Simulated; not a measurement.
# CaTiO3 (Pnma): the host for defect calculations

Aim: the runs on the perfect crystal CaTiO3 (Pnma) that a defect calculation needs first.

Method: plane-wave PAW DFT, PBEsol; relaxation of the host's cell and atoms, in the first sound run; inputs show where later runs differ.

## Step 1: Starting point

The structure is orthorhombic, space group Pnma (No. 62). Conventional cell: a = 5.463 Å, b = 7.636 Å, c = 5.372 Å, α = 90.00°, β = 90.00°, γ = 90.00°. Nearest to Ca lie 8 O at 2.35 to 2.67 Å. Ti has 6 O at 1.96 to 1.97 Å nearest. O has 2 Ti at 1.96 Å and 2 Ca at 2.35 to 2.44 Å nearest. O has 2 Ti at 1.96 to 1.97 Å and 3 Ca at 2.37 to 2.67 Å nearest. Farther neighbours and most contacts between anions are not listed.

## Step 2: Host cell relaxation

Cell and atoms are relaxed together, until forces and stress fall under their thresholds.

cell/input.yaml

```yaml
crystal:
  lattice:
    - [5.4627965, 0.0, 0.0]
    - [0.0, 7.6363596, 0.0]
    - [0.0, 0.0, 5.3720489]
  atoms:
    - { symbol: Ca, position: [0.54239755, 0.75, 0.50906691] }
    - { symbol: Ca, position: [0.45760245, 0.25, 0.49093309] }
    - { symbol: Ca, position: [0.04239755, 0.75, 0.99093309] }
    - { symbol: Ca, position: [0.95760245, 0.25, 0.00906691] }
    - { symbol: Ti, position: [0.5, 0.5, 0.0] }
    - { symbol: Ti, position: [0.5, 0.0, 0.0] }
    - { symbol: Ti, position: [0.0, 0.5, 0.5] }
    - { symbol: Ti, position: [0.0, 0.0, 0.5] }
    - { symbol: O, position: [0.48132762, 0.75, 0.07678111] }
    - { symbol: O, position: [0.51867238, 0.25, 0.92321889] }
    - { symbol: O, position: [0.98132762, 0.75, 0.42321889] }
    - { symbol: O, position: [0.01867238, 0.25, 0.57678111] }
    - { symbol: O, position: [0.78961378, 0.95984128, 0.79029372] }
    - { symbol: O, position: [0.21038622, 0.45984128, 0.20970628] }
    - { symbol: O, position: [0.21038622, 0.04015872, 0.20970628] }
    - { symbol: O, position: [0.78961378, 0.54015872, 0.79029372] }
    - { symbol: O, position: [0.28961378, 0.95984128, 0.70970628] }
    - { symbol: O, position: [0.71038622, 0.45984128, 0.29029372] }
    - { symbol: O, position: [0.71038622, 0.04015872, 0.29029372] }
    - { symbol: O, position: [0.28961378, 0.54015872, 0.70970628] }
basis:
  ecutwfc: 420
  xc_grid: 2
hamiltonian:
  xc: pbesol
kpoints:
  mp_grid: { grid: [5, 4, 5] }
scf:
  occupations: { method: fixed }
  max_iter: 100
relax:
  f_tol: 0.005
  max_steps: 60
  cell: {}
output:
  forces: true
  stress: true
checkpoint:
  write: "../cell.run"
  compress: false
  write_wavefunctions: false
  write_every: 100000
```

Command:

```
dft run input.yaml --threads 4 --pin off --max-ram 6594MiB --backend cpu --events-out ev --progress --plain --runs-dir out
```

Numbers of over 12 decimals in the logs are rounded to 6 here.

What it wrote:

```text
[... repeated set-up lines and file paths are left out, and long positions are rounded to six places ...]
Engine: dft, aarch64-unknown-linux-gnu
Pseudopotentials: kind: paw
Pseudopotential: Ca, paw, valence charge 10, recommended cutoff 420 eV (normal), Ca.paw
Pseudopotential: Ti, paw, valence charge 12, recommended cutoff 420 eV (normal), Ti.paw
Pseudopotential: O, paw, valence charge 6, recommended cutoff 420 eV (normal), O.paw
Functional definition: PBEsol
  exchange = pbesol_x
  correlation = pbesol_c
Crystal: 20 atoms, lattice volume = 224.100 Å³
Basis set: ecut = 420 eV, 4359 PW (Γ), exchange–correlation on 80×108×72 points (8 copies of the dense FFT grid, shifted against one another)
Bands: 100, of which v1, the nominal top of the filled ones, is band 80 counted from 1 (79 counted from 0)
Symmetry: 8 space group operations
Space group: Pnma (ITA 62), of the structure as read, at distance tolerance 6.1e-5 Å
k-points: 27 of 100
Non-local potential: Ca, projectors of the file, l = 0: 3, l = 1: 2, l = 2: 2
Non-local potential: Ti, projectors of the file, l = 0: 3, l = 1: 2, l = 2: 3, l = 3: 1
Non-local potential: O, projectors of the file, l = 0: 2, l = 1: 2, l = 2: 1
PAW form: soft (Blöchl's): semilocal exchange-correlation on the pseudo side does not see the compensation charge
PAW frozen core: Ca, regenerated for the run's functional, and the local potential with it (the file was generated under x = pbe(κ = 0.804, μ = 0.219515), c = pbe(β = 0.066725))
PAW frozen core: Ti, regenerated for the run's functional, and the local potential with it (the file was generated under x = pbe(κ = 0.804, μ = 0.219515), c = pbe(β = 0.066725))
PAW frozen core: O, regenerated for the run's functional, and the local potential with it (the file was generated under x = pbe(κ = 0.804, μ = 0.219515), c = pbe(β = 0.066725))
PAW one-centre angular grid: Ca, 110 points (default); XC on 64 Gauss nodes
PAW one-centre angular grid: Ti, 590 points (default); XC on 64 Gauss nodes
PAW one-centre angular grid: O, 110 points (default); XC on 64 Gauss nodes
Initial density: superposition of atomic densities (neutral atoms: chi_scale 0, normalization atom), corrected by the library's trained network
Initial wavefunctions: pseudopotential atomic-orbital guess
Functional: x = pbesol(κ = 0.804, μ = 0.123457), c = pbesol(β = 0.046)
SCF iter   1: F=—  HF=-23835.089607 eV  |F-HF|=—  |Δ(HF+E_count)|=         —  Δρ=1.75e-2  dr2=5.88e-1  ethr=1.77e-3  ⟨swp⟩=4.1  Hψ=8763  notcnv=0  defer=433
preconditioner: auto → Resta (q_TF=auto, 2.579 Å⁻¹)  ε∞=5.4  [insulator: Δε(μ)=2.199 eV  Ē_g=12.943 eV  n_scr=58 (ndim 8)  ℏωp=27.2 eV  f_vac=0.000  ε∞_Penn≈5.4]
SCF iter   2: F=—  HF=-23834.981662 eV  |F-HF|=—  |Δ(HF+E_count)|=   1.08e-1  Δρ=7.85e-3  dr2=1.30e-1  ethr=3.68e-4  ⟨swp⟩=2.1  Hψ=4225  notcnv=0  defer=465
SCF iter   3: F=—  HF=-23834.957522 eV  |F-HF|=—  |Δ(HF+E_count)|=   2.41e-2  Δρ=2.02e-3  dr2=8.11e-3  ethr=8.12e-5  ⟨swp⟩=2.0  Hψ=3344  notcnv=0  defer=445
automatic band count: iteration 3 solves 99 bands in place of 100: the levels show a gap, and the empty bands left out lie too high to hold charge; the band table lists the bands solved (type scf.n_extra_bands for more)
SCF iter   4: F=—  HF=-23834.956201 eV  |F-HF|=—  |Δ(HF+E_count)|=   1.32e-3  Δρ=6.34e-4  dr2=6.55e-4  ethr=5.07e-6  ⟨swp⟩=2.4  Hψ=3999  notcnv=0  defer=459
SCF iter   5: F=—  HF=-23834.956344 eV  |F-HF|=—  |Δ(HF+E_count)|=   1.43e-4  Δρ=8.81e-5  dr2=1.59e-5  ethr=4.09e-7  ⟨swp⟩=2.4  Hψ=4220  notcnv=0  defer=379
SCF iter   6: F=—  HF=-23834.956747 eV  |F-HF|=—  |Δ(HF+E_count)|=   4.03e-4  Δρ=3.13e-5  dr2=1.89e-6  ethr=9.94e-9  ⟨swp⟩=2.0  Hψ=4117  notcnv=0  defer=376
SCF iter   7: F=—  HF=-23834.956748 eV  |F-HF|=—  |Δ(HF+E_count)|=   7.31e-7  Δρ=3.22e-5  dr2=1.94e-6  ethr=1.18e-9  ⟨swp⟩=2.0  Hψ=3593  notcnv=0  defer=376
SCF iter   8: F=-23834.956747 eV  HF=-23834.956747 eV  |F-HF|=8.11e-10  |Δ(HF+E_count)|=   3.56e-7  Δρ=3.57e-6  dr2=2.68e-8  ethr=6.25e-11  ⟨swp⟩=3.0  Hψ=9420  notcnv=0
SCF 1 converged in 8 iterations: F = -23834.956747 eV  dr2 = 2.68e-8
  greatest PAW one-centre occupation: 0.999 electrons in one spin orbital (limit 2), on the Ti atom at site 4 (counted from 0), in its partial waves of l = 0
relax step   1: F+E_penalty+E_count = -23834.95674715 eV  Δ(F+E_penalty+E_count) = +0.000e0 eV  max|allowed force component| = 3.503e-2 eV/Å  Δτ_max = 0.0000 Å  P = -3.043 GPa  Ω = 224.100 Å³  (8 SCF iters, dr2 threshold 1.00e-7 eV, accepted)
[... the SCF cycles and remarks between the steps are left out from here to the last step ...]
relax step   2: F+E_penalty+E_count = -23835.00705523 eV  Δ(F+E_penalty+E_count) = -5.031e-2 eV  max|allowed force component| = 2.161e-2 eV/Å  Δτ_max = 0.0094 Å  P = -0.338 GPa  Ω = 220.844 Å³  energy of the carried Pulay correction = +1.367e-2 eV  (6 SCF iters, dr2 threshold 2.00e-6 eV, accepted)
relax step   3: F+E_penalty+E_count = -23835.01003031 eV  Δ(F+E_penalty+E_count) = -2.975e-3 eV  max|allowed force component| = 1.052e-2 eV/Å  Δτ_max = 0.0052 Å  P = +0.059 GPa  Ω = 220.361 Å³  energy of the carried Pulay correction = +1.572e-2 eV  (6 SCF iters, dr2 threshold 3.67e-7 eV, accepted)
relax step   4: F+E_penalty+E_count = -23835.01024223 eV  Δ(F+E_penalty+E_count) = -2.119e-4 eV  max|allowed force component| = 6.069e-3 eV/Å  Δτ_max = 0.0018 Å  P = +0.063 GPa  Ω = 220.337 Å³  energy of the carried Pulay correction = +1.582e-2 eV  (6 SCF iters, dr2 threshold 1.60e-8 eV, accepted)
relax step   5: F+E_penalty+E_count = -23835.00999660 eV  Δ(F+E_penalty+E_count) = +2.456e-4 eV  max|allowed force component| = 2.907e-3 eV/Å  Δτ_max = 0.0025 Å  P = +0.003 GPa  Ω = 220.401 Å³  energy of the carried Pulay correction = +1.555e-2 eV  (7 SCF iters, dr2 threshold 2.05e-8 eV, accepted)
relax step   6: F+E_penalty+E_count = -23834.99610122 eV  Δ(F+E_penalty+E_count) = +1.390e-2 eV  max|allowed force component| = 2.971e-3 eV/Å  Δτ_max = 0.0000 Å  P = -0.114 GPa  Ω = 220.401 Å³  stress off target by 1.17e-1 GPa  SCF on the basis re-selected at this cell (its energy is not comparable with the rows above)  (6 SCF iters)
relax step   7: F+E_penalty+E_count = -23834.99673833 eV  Δ(F+E_penalty+E_count) = -6.371e-4 eV  max|allowed force component| = 3.072e-4 eV/Å  Δτ_max = 0.0018 Å  P = -0.003 GPa  Ω = 220.266 Å³  energy of the carried Pulay correction = +5.654e-4 eV  (6 SCF iters, dr2 threshold 3.40e-8 eV, accepted)
iter 1 solved again at ethr=6.39e-9 eV; its pass at ethr=3.10e-3 eV (dr2=1.02e-5 eV) is discarded
SCF iter   1: F=—  HF=-23834.995811 eV  |F-HF|=—  |Δ(HF+E_count)|=         —  Δρ=8.27e-6  dr2=3.50e-8  ethr=6.39e-9  ⟨swp⟩=4.0  Hψ=16357  notcnv=0  defer=486
SCF iter   2: F=—  HF=-23834.996036 eV  |F-HF|=—  |Δ(HF+E_count)|=   2.24e-4  Δρ=4.39e-6  dr2=1.76e-8  ethr=2.19e-11  ⟨swp⟩=2.7  Hψ=4656  notcnv=0  defer=486
SCF iter   3: F=—  HF=-23834.996036 eV  |F-HF|=—  |Δ(HF+E_count)|=   4.67e-9  Δρ=2.45e-6  dr2=3.66e-9  ethr=1.10e-11  ⟨swp⟩=2.0  Hψ=3206  notcnv=0  defer=486
SCF iter   4: F=—  HF=-23834.996036 eV  |F-HF|=—  |Δ(HF+E_count)|=   2.89e-9  Δρ=9.21e-7  dr2=1.04e-9  ethr=2.29e-12  ⟨swp⟩=2.1  Hψ=3463  notcnv=0  defer=486
SCF iter   5: F=-23834.996036 eV  HF=-23834.996036 eV  |F-HF|=4.00e-11  |Δ(HF+E_count)|=  3.64e-10  Δρ=3.00e-7  dr2=1.39e-10  ethr=1.00e-12  ⟨swp⟩=2.8  Hψ=8286  notcnv=0
SCF 8 converged in 5 iterations: F = -23834.996036 eV  dr2 = 1.39e-10
relax step   8: F+E_penalty+E_count = -23834.99603569 eV  Δ(F+E_penalty+E_count) = +7.026e-4 eV  max|allowed force component| = 2.986e-4 eV/Å  Δτ_max = 0.0000 Å  P = -0.006 GPa  Ω = 220.266 Å³  stress off target by 7.15e-3 GPa  SCF on the basis re-selected at this cell (its energy is not comparable with the rows above)  (5 SCF iters)
basis re-selected at this cell: Δ(F+E_penalty+E_count) = +7.026e-4 eV, ΔP = -0.002 GPa vs the last step (what re-selecting the basis moved, of the pressure what is left beyond the Pulay correction that the steps carried, after the strain that the cell walked [...]
SCF converged after 5 iterations
Free energy (F): -23834.996036 eV
Harris-Foulkes:  -23834.996036 eV  (|F-HF|=4.00e-11)
Internal energy: -23834.996036 eV  (E = F + TS)
E sigma→0 (E₀):  -23834.996036 eV
Fermi energy:    9.075575 eV
--- Per-component energies (eV) ---
  E_band       = -1045.192644
  E_kinetic    = 4315.931751
  E_local      = -9356.394089  (includes V_loc(G=0)·N_el)
  E_nonlocal   = 850.966377
  E_hartree    = 3403.273083
  E_xc         = -1819.716075
  E_vxc        = -2309.938615  (∫ρ·V_xc dr)
  E_paw        = -9254.423771  (= ΣΔE_a)
  E_vpaw       = -1352.334452  (= ΣTr[D̂ρ^β])
  E_aug_tail   = 0.030154  (compensation charges beyond the density's cutoff)
  E_ewald      = -11976.119636
  E_core_change = 1.456169  (= ΣΔE_core)
  E_smearing   = -0.000000  (= −TS)
  E_closure    = -0.000000  (closes the sum)
  Σ components = -23834.996036   (vs F -23834.996036, Δ=0.00e0)
--- Forces (eV/Å), atoms counted from 1 ---
  atom   1  Ca    -0.00006564     0.00000000    -0.00005104
  atom   2  Ca     0.00006564     0.00000000     0.00005104
  atom   3  Ca    -0.00006564     0.00000000     0.00005104
  atom   4  Ca     0.00006564    -0.00000000    -0.00005104
  atom   5  Ti     0.00000000    -0.00000000     0.00000000
  atom   6  Ti    -0.00000000    -0.00000000     0.00000000
  atom   7  Ti    -0.00000000    -0.00000000    -0.00000000
  atom   8  Ti    -0.00000000     0.00000000    -0.00000000
  atom   9  O     -0.00021686     0.00000000    -0.00029857
  atom  10  O      0.00021686    -0.00000000     0.00029857
  atom  11  O     -0.00021686    -0.00000000     0.00029857
  atom  12  O      0.00021686     0.00000000    -0.00029857
  atom  13  O      0.00025223     0.00009394    -0.00019315
  atom  14  O     -0.00025223     0.00009394     0.00019315
  atom  15  O     -0.00025223    -0.00009394     0.00019315
  atom  16  O      0.00025223    -0.00009394    -0.00019315
  atom  17  O      0.00025223     0.00009394     0.00019315
  atom  18  O     -0.00025223     0.00009394    -0.00019315
  atom  19  O     -0.00025223    -0.00009394    -0.00019315
  atom  20  O      0.00025223    -0.00009394     0.00019315
  max |Σ_I F_I| component: 1.11e-18 eV/Å
--- Stress (GPa, compression-positive) ---
       -0.005300       0.000000       0.000000
        0.000000      -0.004972       0.000000
        0.000000       0.000000      -0.007154
  P = ⅓ Tr σ = -0.0058 GPa (-0.058 kbar)
--- Relaxed structure (6 steps of the walk, 6 accepted, 2 SCFs on fresh bases) ---
  F+E_penalty+E_count = -23834.99603569 eV   max|allowed force component| = 2.986e-4 eV/Å   (the final SCF, on the basis selected at the relaxed cell)
  cell:  # Å, volume = 220.2665 Å³
    - [5.437182, 0, 0]
    - [0, 7.592104, -5.304543211313988e-18]
    - [0, -3.731655790979485e-18, 5.335959]
  atoms:
    - { symbol: Ca, position: [0.544081, 0.750000, 0.509450] }
    - { symbol: Ca, position: [0.455919, 0.250000, 0.490550] }
    - { symbol: Ca, position: [0.044081, 0.750000, 0.990550] }
    - { symbol: Ca, position: [0.955919, 0.250000, 0.009450] }
    - { symbol: Ti, position: [0.5, 0.500000, 0] }
    - { symbol: Ti, position: [0.5, 0, 0] }
    - { symbol: Ti, position: [0, 0.500000, 0.5] }
    - { symbol: Ti, position: [0, 0, 0.5] }
    - { symbol: O, position: [0.480010, 0.750000, 0.079061] }
    - { symbol: O, position: [0.519990, 0.250000, 0.920939] }
    - { symbol: O, position: [0.980010, 0.750000, 0.420939] }
    - { symbol: O, position: [0.019990, 0.250000, 0.579061] }
    - { symbol: O, position: [0.790685, 0.958426, 0.791286] }
    - { symbol: O, position: [0.209315, 0.458426, 0.208714] }
    - { symbol: O, position: [0.209315, 0.041574, 0.208714] }
    - { symbol: O, position: [0.790685, 0.541574, 0.791286] }
    - { symbol: O, position: [0.290685, 0.958426, 0.708714] }
    - { symbol: O, position: [0.709315, 0.458426, 0.291286] }
    - { symbol: O, position: [0.709315, 0.041574, 0.291286] }
    - { symbol: O, position: [0.290685, 0.541574, 0.708714] }
```

The job ended after 61 s (4 threads of Arm Neoverse V2, shared host; peak memory 1.1 GiB).

Relaxation path:

| step | energy less that of the first step (eV) | largest force component (eV/Å) | pressure (GPa) | volume (Å³) |
| --- | --- | --- | --- | --- |
| 1 | 0.0000 | 0.0350 | -3.04 | 224.10 |
| 2 | -0.0503 | 0.0216 | -0.34 | 220.84 |
| 3 | -0.0533 | 0.0105 | 0.06 | 220.36 |
| 4 | -0.0535 | 0.0061 | 0.06 | 220.34 |
| 5 | -0.0533 | 0.0029 | 0.00 | 220.40 |
| 6 | -0.0394 | 0.0030 | -0.11 | 220.40 |
| 7 | -0.0400 | 0.0003 | 0.00 | 220.27 |
| 8* | -0.0393 | 0.0003 | -0.01 | 220.27 |

Relaxation steps marked * repeat the geometry before them on a plane-wave basis chosen anew for their cell, so energy and pressure can jump there. The log counts 2 steps on a newly chosen plane-wave basis, not all of them marked here; energy and pressure can jump at such steps.

The run keeps the 8 symmetry operations that it works with, so distortions that break them were not tested.

| conventional cell, symmetrised | before | after | change |
| --- | --- | --- | --- |
| a (Å) | 5.463 | 5.437 | -0.5 % |
| b (Å) | 7.636 | 7.592 | -0.6 % |
| c (Å) | 5.372 | 5.336 | -0.7 % |
| volume (Å³/atom) | 11.20 | 11.01 | -1.7 % |

The atoms that moved most (Å, as changes of fractional coordinates times the final cell):

| atom | dx | dy | dz | length |
| --- | --- | --- | --- | --- |
| O10 | 0.007 | 0.000 | -0.012 | 0.014 |
| O12 | 0.007 | 0.000 | 0.012 | 0.014 |
| O9 | -0.007 | 0.000 | 0.012 | 0.014 |
| O11 | -0.007 | 0.000 | -0.012 | 0.014 |
| O14 | -0.006 | -0.011 | -0.005 | 0.013 |
| O18 | -0.006 | -0.011 | 0.005 | 0.013 |
| O15 | -0.006 | 0.011 | -0.005 | 0.013 |
| O19 | -0.006 | 0.011 | 0.005 | 0.013 |

Numbers from this step:

| Item | Value |
| --- | --- |
| pressure | -0.005809 GPa |

The relaxation ends with a largest force component of 3.0e-4 eV/Å and a pressure of -0.01 GPa.

[end of part 1 of 2]

[Logs are printed without paths, hosts, clocks, repeated set-up lines and the standing remarks that a program may print on its own settings, such as how far it seeks lower states.]

[Hosts, paths, dates, database ids (printed as entryN), source tags and the programs' standing remarks are cut or masked in the printed files.]

[Runs of the host that timed out are not shown.]

[For some hosts the program warned that the k-mesh of the response run may be too coarse for force constants and the static dielectric constant; such warnings are not always shown.]
